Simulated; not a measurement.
# The self-interstitial N_i (9-fold void) in Be3N2 (P6_3/mmc) at charge +1, part 2 of 2

How does the lattice of Be3N2 (P6_3/mmc) respond to N_i (9-fold void) at charge +1, and which states lie at the filling edge? The model is a cell of 120 host atoms with 1 N put in.

Plane-wave PAW DFT, PBEsol; relaxation and single points of a defect supercell at fixed charge in a uniform background.

So far: The structure; Geometry, PBEsol.

**2. Geometry, PBEsol (continued)**

Level of this step: plane-wave PAW DFT, PBEsol; relaxation of all atoms of a defect supercell at fixed charge in a uniform background.

Relaxation path:

| step | energy less that of the first step (eV) | largest force component (eV/Å) |
| --- | --- | --- |
| 1 | 0.0000 | 3.2929 |
| 2 | -2.8508 | 3.0683 |
| 3 | -4.9851 | 2.6993 |
| 4 | -5.6123 | 2.9527 |
| 5 | -6.5005 | 1.6189 |
| 6 | -7.1536 | 1.5525 |
| 7 | -7.5398 | 0.4815 |
| 8 | -7.7242 | 0.3851 |
| 9 | -7.8136 | 0.2274 |
| 10 | -7.8296 | 0.0589 |
| 11 | -7.8305 | 0.0503 |
| 12 | -7.8315 | 0.0225 |
| 13 | -7.8315 | 0.0140 |
| 14 | -7.8313 | 0.0667 |
| 15 | -7.8313 | 0.0238 |
| 16 | -7.8317 | 0.0034 |

Relaxation steps 14, 15 were tried and not accepted.

The atoms that moved most (Å, from the sites as typed, ahead of the random displacement, the mean shift of all atoms taken out):

| atom | dx | dy | dz | length |
| --- | --- | --- | --- | --- |
| N121 | 0.006 | 1.181 | -0.393 | 1.245 |
| N89 | -0.010 | 0.446 | -0.468 | 0.647 |
| Be78 | -0.001 | 0.246 | 0.331 | 0.412 |
| Be68 | 0.001 | -0.108 | 0.341 | 0.357 |
| Be65 | -0.001 | 0.085 | -0.344 | 0.355 |
| Be75 | 0.000 | -0.004 | 0.250 | 0.250 |
| Be107 | 0.100 | -0.117 | -0.178 | 0.235 |
| Be76 | -0.095 | -0.113 | -0.176 | 0.230 |

The largest force component ends at 0.0034 eV/Å, within the tolerance of 0.02 eV/Å. The energy fell by 7.83 eV, counted from the randomly displaced start.

Neighbours of N121 at the end:

| atom | distance (Å) |
| --- | --- |
| N89 | 1.280 |
| Be68 | 1.607 |
| Be107 | 1.702 |
| Be76 | 1.707 |
| Be78 | 2.344 |
| Be65 | 2.511 |
| N118 | 2.556 |
| N60 | 2.560 |

Among the atoms that came to bonding distance: N89–N121 1.28 Å (from 1.84).

**3. Levels and charges at this geometry**

Defect states can disperse in a cell of this size, so the energy is taken again at a 2×2×2 shifted mesh, on the relaxed structure. This run also reports how far each state near the gap is spread, and the spin density at the nuclei.

The sampling is now a 2×2×2 shifted mesh.

Input file qp1_M2.point/input.yaml:

```yaml
crystal:
  checkpoint: "../qp1_M2.relax.run"
  host: checkpoint
total_charge: 1
basis:
  ecutwfc: 420
  xc_grid: 2
hamiltonian:
  xc: pbesol
kpoints:
  mp_grid: { grid: [2, 2, 2], shift: [0.5, 0.5, 0.5] }
magnetization:
  spin_polarized: true
  initial_magnetization: 2
  spin_locking: { lock_magnetization: hard }
scf:
  occupations: { method: fermi_dirac, width: 0.01 }
  max_iter: 100
output:
  forces: true
  eigenvalues: true
  charged_corrections:
    epsilon: [4.54, 4.54, 5.47]
    static_epsilon: [11.71, 11.71, 32.82]
    defect_position: [0.5, 0.833333, 0.835757]
  eigenstates: { localisation: true }
  populations: true
  efg: {}
checkpoint:
  read: "../qp1_M2.relax.run"
  write: "../qp1_M2.point.run"
  compress: false
  write_wavefunctions: false
  write_every: 100000
```

Started as:

```bash
dft run input.yaml --threads 4 --pin off --max-ram 7536MiB --backend cpu --events-out ev --progress --plain --runs-dir out
```

Numbers of over 12 decimals in the logs are rounded to 6 here.

What it wrote:

```text
[...]
crystal.checkpoint: the structure is that of <dir>, a `relax` run, at its step 16: its result, under pbesol at a charge of 1 e; 121 atoms read, 0 with a starting moment; crystal.structure_sha256 for this input is
[...]
Crystal: 121 atoms, lattice volume = 812.349 Å³
Basis set: ecut = 420 eV, 15933 PW (Γ), exchange–correlation on 144×144×144 points (8 copies of the dense FFT grid, shifted against one another)
Bands: 316, of which v1, the nominal top of the filled ones, is band 194 counted from 1 (193 counted from 0)
Symmetry: 1 space group operations
[...]
k-points: 4 of 8 (time reversal used)
[...]
Stability of the state it starts from, as read at its close in the collinear treatment: not read negative (Ritz values of 1 − χ₀K, real part plus size of imaginary part, from 0.99 to 1.5, by its mixing steps under no symmetry); [...]
Starting moments: Σ|m| = 2 μB on 121 of 121 sites; this step starts from the density that it was given
[...]
iter 1 solved again at ethr=3.00e-7 eV; its pass at ethr=3.10e-3 eV (dr2=1.16e-3 eV) is discarded
[...]
SCF iter   6: F=-25188.848186 eV  HF=-25188.848186 eV  |F-HF|=6.23e-9  |Δ(HF+E_count)|=   6.56e-9  Δρ=7.95e-7 (↑7.48e-7 ↓7.95e-7)  dr2=1.27e-8  dr2_m=6.29e-10  M=2.000 μB ∫|m|=2.075 μB  ethr=2.58e-11  ⟨swp⟩=3.5  Hψ=5656  notcnv=0
SCF 1 converged in 6 iterations: F = -25188.848186 eV  dr2 = 1.27e-8
[...]
SCF converged after 6 iterations
[...]
Magnetization: 2.0000 μB (195.0000 up, 193.0000 down)
Absolute magnetization: 2.0764 μB (∫|ρ↑−ρ↓|, with the PAW one-centre terms)
[...]
Per-site moments (μB) at R_I (Å): [(0.000364321, 0.678119), (1.095987980176609e-5, 0.683376), (0.000523708, 0.681746), [... 118 left out ...]
Free energy (F): -25188.848186 eV
[...]
Internal energy: -25188.848186 eV  (E = F + TS)
E sigma→0 (E₀):  -25188.848186 eV
Fermi energy:    8.933346 (↑ 10.311498, ↓ 8.535339) eV
[...]
--- Forces (eV/Å), atoms counted from 1 ---
  atom   1  Be     0.00035456     0.00277236    -0.00042041
  atom   2  Be    -0.00118160    -0.00297765     0.00141589
  [... 36 atoms left out ...]
  atom  39  Be    -0.00382401     0.00199530     0.00142025
  [... 8 atoms left out ...]
  atom  48  Be    -0.00233413    -0.01618895     0.00202890
  [... 2 atoms left out ...]
  atom  51  N     -0.00042927     0.00212032    -0.00489731
  [... 8 atoms left out ...]
  atom  60  N     -0.00568327     0.02904851    -0.00533469
  [... 7 atoms left out ...]
  atom  68  Be     0.00044337     0.01050553     0.02698657
  [... 7 atoms left out ...]
  atom  76  Be    -0.01737929    -0.01584388    -0.00265425
  [... 20 atoms left out ...]
  atom  97  Be     0.00385382     0.00201506     0.00228907
  [... 9 atoms left out ...]
  atom 107  Be     0.01496379    -0.01475642    -0.00573800
  [... 10 atoms left out ...]
  atom 118  N      0.00679899     0.03134149    -0.00610434
  [... 2 atoms left out ...]
  atom 121  N     -0.00009488     0.02955268    -0.04050322
  max |Σ_I F_I| component: 3.91e-5 eV/Å
--- PAW observables at the nuclei: V_zz in 10²¹ V/m², potentials from the cell's mean, atoms counted from 1 ---
  [... 76 lines on atoms farther from the defect left out ...]
  atom  39  Be V_zz =    -0.301620   η = 0.4530   by run symmetry: allowed
            electrostatic potential = -243.641808 V   contact ρ = 235.636636 e/Å³   contact ρ_s (e/Å³): all electrons +0.000275, valence -0.000207
  [... 16 lines on atoms farther from the defect left out ...]
  atom  48  Be V_zz =    +1.223736   η = 0.0304   by run symmetry: allowed
[...]
atom  51  N  V_zz =    -0.897866   η = 0.4069   by run symmetry: allowed
[...]
atom  60  N  V_zz =    +2.357873   η = 0.1388   by run symmetry: allowed
[...]
atom  68  Be V_zz =    +0.092170   η = 0.1028   by run symmetry: allowed
[...]
atom  76  Be V_zz =    -1.052864   η = 0.6176   by run symmetry: allowed
[...]
atom  97  Be V_zz =    -0.300602   η = 0.4661   by run symmetry: allowed
[...]
atom 107  Be V_zz =    -1.046718   η = 0.6319   by run symmetry: allowed
[...]
atom 118  N  V_zz =    +2.366827   η = 0.1301   by run symmetry: allowed
[...]
atom 121  N  V_zz =    +3.282403   η = 0.2263   by run symmetry: allowed
[...]
F Makov-Payne    = n/a  (the rows are of the electrons' constant alone; dft place-levels tells what screens the charge)
[...]
--- Band table (eV; the first three rows and the last of 8) ---
[...]
[... further k-points left out ...]
--- Löwdin populations: 121 sites ---
  site symbol       q [e]    m [muB]
     0     Be      0.5192     0.0003
     1     Be      0.5192     0.0000
  [... 36 atoms left out ...]
    38     Be      0.5169    -0.0007
  [... 8 atoms left out ...]
    47     Be      0.5129    -0.0007
  [... 2 atoms left out ...]
    50      N      6.7894    -0.0003
  [... 8 atoms left out ...]
    59      N      6.8311     0.0595
  [... 7 atoms left out ...]
    67     Be      0.5120    -0.0002
  [... 7 atoms left out ...]
    75     Be      0.4882    -0.0020
  [... 20 atoms left out ...]
    96     Be      0.5168    -0.0007
  [... 9 atoms left out ...]
   106     Be      0.4888    -0.0018
  [... 10 atoms left out ...]
   117      N      6.8314     0.0601
  [... 2 atoms left out ...]
   120      N      5.8267     0.6954
  spilling = 0.048262 (of n_electrons = 388.000000)
```

The job ended after 2.2 min (4 threads of Intel Xeon Platinum 8488C (Sapphire Rapids), shared host; peak memory 5.3 GiB).

Under PBEsol at a 2×2×2 shifted mesh the largest force component on this structure is 0.04 eV/Å.

States next to the filling edge at the first k-point, on the run's own zero (eigenstates.tsv). The participation number counts the atoms that a state is spread over, of 121; bands count from 0.

| spin | band | energy (eV) | occupation | participation | largest share on | share |
| --- | --- | --- | --- | --- | --- | --- |
| down | 187 | 7.316 | 1.00 | 48.2 | N84 | 0.07 |
| down | 188 | 7.363 | 1.00 | 53.2 | N30 | 0.04 |
| down | 189 | 7.496 | 1.00 | 57.3 | N57 | 0.04 |
| down | 190 | 7.513 | 1.00 | 53.3 | N116 | 0.04 |
| down | 191 | 7.544 | 1.00 | 41.4 | N25 | 0.07 |
| down | 192 | 7.808 | 1.00 | 45.1 | N115 | 0.05 |
| down | 193 | 9.145 | 0.00 | 6.2 | N121 | 0.30 |
| down | 194 | 9.894 | 0.00 | 4.6 | N89 | 0.40 |
| down | 195 | 12.313 | 0.00 | 92.8 | Be16 | 0.02 |
| down | 196 | 12.459 | 0.00 | 88.5 | Be44 | 0.02 |
| down | 197 | 12.582 | 0.00 | 75.9 | Be17 | 0.03 |
| up | 189 | 7.476 | 1.00 | 52.9 | N56 | 0.05 |
| up | 190 | 7.506 | 1.00 | 52.2 | N27 | 0.04 |
| up | 191 | 7.528 | 1.00 | 37.6 | N25 | 0.08 |
| up | 192 | 7.799 | 1.00 | 43.5 | N115 | 0.05 |
| up | 193 | 8.232 | 1.00 | 9.4 | N121 | 0.23 |
| up | 194 | 8.741 | 1.00 | 5.0 | N89 | 0.37 |
| up | 195 | 12.307 | 0.00 | 93.0 | Be16 | 0.02 |
| up | 196 | 12.449 | 0.00 | 88.5 | Be44 | 0.02 |
| up | 197 | 12.562 | 0.00 | 77.3 | Be46 | 0.03 |
| up | 198 | 12.986 | 0.00 | 81.1 | Be45 | 0.04 |
| up | 199 | 13.013 | 0.00 | 66.6 | Be77 | 0.04 |

Under PBEsol at the first k-point of a 2×2×2 shifted mesh, the highest filled state is spin up, spread over 5 of 121 atoms, and the lowest empty one, 0.40 eV above it, is spin down, spread over 6 of 121 atoms.

Löwdin populations of the atoms near the centre, and their excess over far atoms of the same element, which can also hold differences between inequivalent host sites (the log counts sites from 0):

| atom | distance from the centre (Å) | electrons | excess |
| --- | --- | --- | --- |
| N121 | 1.24 | 5.827 | -0.994 |
| Be48 | 1.82 | 0.513 | -0.005 |
| Be39 | 1.88 | 0.517 | -0.001 |
| Be97 | 1.88 | 0.517 | -0.001 |
| N60 | 1.88 | 6.831 | 0.010 |
| N118 | 1.89 | 6.831 | 0.011 |
| Be68 | 1.93 | 0.512 | -0.006 |
| Be76 | 1.95 | 0.488 | -0.030 |

The largest moments in the atoms' spheres: N89 0.37, N121 0.30, N90 0.04, N118 0.04, N60 0.04, N28 0.04 μB.

Contact couplings A = (2/3) μ0 ge μB gN μN ρs / (2S h), for each element's most abundant magnetic isotope:

| atom | isotope | distance from the centre (Å) | contact spin density (e/Å³) | A (MHz) |
| --- | --- | --- | --- | --- |
| Be68 | 9Be | 1.93 | 0.136 | -6.3 |
| Be65 | 9Be | 3.33 | 0.106 | -4.9 |
| N121 | 14N | 1.24 | 0.205 | 4.9 |
| N82 | 14N | 3.60 | 0.183 | 4.4 |
| N89 | 14N | 2.46 | 0.179 | 4.3 |
| N113 | 14N | 3.59 | 0.178 | 4.3 |
| N60 | 14N | 1.88 | 0.156 | 3.7 |
| N118 | 14N | 1.89 | 0.153 | 3.7 |
| N90 | 14N | 4.46 | 0.152 | 3.6 |
| N28 | 14N | 4.45 | 0.149 | 3.6 |

From the caveats of place-levels on the PBEsol run of this state at a 2×2×2 shifted mesh, each cut to its opening words:

- charge +1 (2 μB): the far atoms show a dipole or second moment of the defect's charge, for which the correction takes or leaves out 0.637 eV: further moments aren't read, and [...]
- charge +1 (2 μB): its displacements don't fall off away from the defect: farther atoms stand 0.06 Å off the host's places

**4. Summary of results**

```
charge                                                                 : +1
total moment                                                           : 2.00 μB, locked in the input
energy over the lowest state of this charge, uncorrected               : 0.24 eV
energy gained in the first finished relaxation of this state as set up : 7.83 eV, from the start as set up
largest displacement from the places given at the start                : 1.24 Å
neighbours of N121                                                     : N 1.28, Be 1.61, Be 1.70, Be 1.71, Be 2.34, Be 2.51, N 2.56, N 2.56 Å
correction by place-levels, image charge and alignment (PBEsol)        : 0.50 eV
highest filled state at the first k-point                              : spin up, spread over 5 of 121 atoms
lowest empty state at the first k-point                                : 0.40 eV above it, spin down, spread over 6 of 121 atoms
largest contact hyperfine coupling                                     : -6.3 MHz (9Be, Be68)
```

What this shows: At charge +1 the cell relaxes by 7.83 eV from its start (a figure that depends in part on that start) in its first finished relaxation; after the last one (PBEsol) atoms stand up to 1.24 Å from the places given at the start; at the first k-point the highest filled state is spread over 5 of 121 atoms and the lowest empty one lies 0.40 eV above it. place-levels (PBEsol) holds charge +1 at 0 μB (lowest) and 2 μB (0.29 eV over the lowest), and puts (+1/0) at 0.95 eV above the valence top, with a gap of 3.25 eV. Another run of this charge, with another spin or start, lies 0.24 eV lower under PBEsol at a 2×2×2 shifted mesh, so this is not the ground state. The energy fell by 7.832 eV from the randomly displaced start; against the sites as typed, N121 ends farthest off, by 1.24 Å, once the mean shift is taken out. N121 ends 1.24 Å from where it was put, so the defect's name tells the start alone. Limits: PBEsol makes the gap too small and tends to spread out bound carriers.

[Logs are printed without paths, hosts, clocks, repeated set-up lines and the standing remarks that a program may print on its own settings, such as how far it seeks lower states.]

[Hosts, paths, dates, database ids (printed as entryN), source tags and the programs' standing remarks are cut or masked in the printed files.]

[A defect's name tells the site on which it was built; relaxed atoms can leave that site.]

[For some hosts the program warned that the k-mesh of the response run may be too coarse for force constants and the static dielectric constant; such warnings are not shown here.]
